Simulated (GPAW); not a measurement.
# A GW run on SrAlSiH (P3m1) in GPAW, with inputs changed

What do changed inputs do to GW on SrAlSiH (P3m1)?

Main program and level: GPAW 26.7.0; LDA and many-body steps on it, plane waves.

This is a report of a sequence of runs, with most program output left out.

## (1) The starting structure

The structure is trigonal, space group P3m1 (No. 156). The conventional cell has a = 4.229 Å, b = 4.229 Å, c = 4.965 Å, α = 90.00°, β = 90.00°, γ = 120.00°. Sr has 3 H at 2.50 Å and 3 Si at 3.29 Å nearest. Nearest to Al lie 1 H at 1.75 Å and 3 Si at 2.49 Å. Nearest to Si lie 3 Al at 2.49 Å and 3 Sr at 3.29 Å and 3 H at 3.30 Å. Nearest to H lie 1 Al at 1.75 Å and 3 Sr at 2.50 Å. Farther neighbours are not listed.

As a file:

```cif
data_structure
_symmetry_space_group_name_H-M 'P3m1'
_symmetry_Int_Tables_number 156
_cell_length_a 4.2294
_cell_length_b 4.2294
_cell_length_c 4.9648
_cell_angle_alpha 90.000
_cell_angle_beta 90.000
_cell_angle_gamma 120.000
_cell_volume 76.91
loop_
_atom_site_label
_atom_site_type_symbol
_atom_site_symmetry_multiplicity
_atom_site_Wyckoff_symbol
_atom_site_fract_x
_atom_site_fract_y
_atom_site_fract_z
_atom_site_occupancy
Sr1 Sr 1 a 0.00000 0.00000 0.00018 1
Al1 Al 1 c 0.66667 0.33333 0.46043 1
Si1 Si 1 b 0.33333 0.66667 0.55473 1
H1 H 1 c 0.66667 0.33333 0.10765 1
```

The cell and positions are those that the Materials Project relaxed with its own functionals (PBE, PBE+U or r2SCAN), kept fixed.

## (2) Base

This step: GPAW 26.7.0; G0W0 on LDA, plane waves, PAW.

Now the one-shot GW correction: screening in the RPA, then the self-energy of the levels asked for.

Contents of run.py:

```python
import json
import numpy as np
from gpaw.mpi import world
from gpaw.response.g0w0 import G0W0

gw = G0W0('full.gpw',
    filename='gw',
    kpts=[0, 1, 2, 4],
    bands=(7, 11),
    ecut=39,
    nbands=42,
    integrate_gamma='WS',
    ppa=True)
gw.calculate()
res = {mode: {k: v for k, v in r.items() if k != 'sigma_eskwn'}
       for mode, r in gw.all_results.items()}

if world.rank == 0:
    with open('result.json', 'w') as f:
        json.dump(res, f, default=lambda x: x.tolist())
```

Run with:

```
$ mpirun -n 4 gpaw python run.py
```

Elapsed: 6.3 s, on 4 MPI ranks of Arm Neoverse V2, shared host; peak memory 1.3 GiB.

This step gave:

* G0W0 gap on the mesh: 1.387 eV
* least direct G0W0 gap on the computed points: 2.131 eV
* Z at the valence top: 0.7796
* Z at the conduction bottom: 0.7860
* starting gap on the mesh: 0.9054 eV
* k of the valence top: 0, 0, 0.5
* k of the conduction bottom: 0.3333, 0, 0

The gap on the mesh goes from 0.91 eV to 1.39 eV, a correction of +0.48 eV.

## (3) Fit frequency of the plasmon pole

Edit run.py of step 2 so:

```diff
@@ -9,6 +9,7 @@
     bands=(7, 11),
-    ecut=39,
-    nbands=42,
+    ecut=52,
+    nbands=65,
     integrate_gamma='WS',
-    ppa=True)
+    ppa=True,
+    E0=15.0)
 gw.calculate()
```

Run with:

```
$ mpirun -n 4 gpaw python run.py
```

The job ended after 8.4 s (4 MPI ranks; peak memory 1.3 GiB; 33 s of CPU time).

This step gave:

| Quantity | Value |
| --- | --- |
| G0W0 gap on the mesh | 1.424 eV |
| least direct G0W0 gap on the computed points | 2.143 eV |
| Z at the valence top | 0.7604 |
| Z at the conduction bottom | 0.7710 |
| starting gap on the mesh | 0.9054 eV |
| k of the valence top | 0, 0, 0.5 |
| k of the conduction bottom | 0.3333, 0, 0 |

Against G0W0 in GPAW (3×3×2 mesh, 42 bands, screening to 39 eV, Godby-Needs plasmon pole), the gap moves by +0.037 eV.

## (4) Correction for sheets without truncation

Edit run.py of step 3 so:

```diff
@@ -11,5 +11,5 @@
     nbands=65,
-    integrate_gamma='WS',
+    integrate_gamma='sphere',
     ppa=True,
-    E0=15.0)
+    q0_correction=True)
 gw.calculate()
```

Run with:

```
$ mpirun -n 4 gpaw python run.py
```

Wall time 12 s (4 MPI ranks); peak memory 0.57 GiB.

The run stopped with an error after 12 s.

The fault put into this input: correction for sheets without truncation.

## (5) The runs together

Times are wall times on 4 MPI ranks of Arm Neoverse V2, shared host, good to a factor of about two.

```
                              run   mesh  bands  screening cutoff (eV)  DFT gap (eV)  gap on the mesh (eV)  direct (eV)   time
                             base  3×3×2     42                     39         0.905                 1.387        2.131  6.3 s
fit frequency of the plasmon pole  3×3×2     65                     52         0.905                 1.424        2.143  8.4 s
```

## (6) Summary of results

```
base                              : 1.387 eV
fit frequency of the plasmon pole : 1.424 eV
known limits                      : not at the basis limit; no spin-orbit coupling; coarse k mesh
```

**Reading.** Fit frequency of the plasmon pole: +0.037 eV against base (keys changed: ecut_chi, nbands and E0; the shift is their joint effect). Bands and cutoff are finite, so the gap is not at the basis limit. The miss can reach some tenths of an eV and take either sign; the mesh is an error of its own. These stock PAW sets were not made for GW. A denser mesh or path gives a starting gap of 0.54 eV: the GW mesh misses a band edge, so its gaps are not the fundamental one. The 3×3×2 mesh is coarse for this cell, which bears on the long-range parts of exchange and screening. The many-body steps are scalar-relativistic: spin-orbit coupling is not in them.

[Paths, hosts, dates, memory and timing lines, banners, echoed tables and standing remarks are left out of the program output.]

[Logs are printed without paths, hosts, clocks, repeated set-up lines and the standing remarks that a program may print on its own settings, such as how far it seeks lower states.]

[Runs of the session that timed out or met a known fault of the program may be left out.]

[Hosts, paths, dates, database ids (printed as entryN), source tags and the programs' standing remarks are cut or masked in the printed files.]
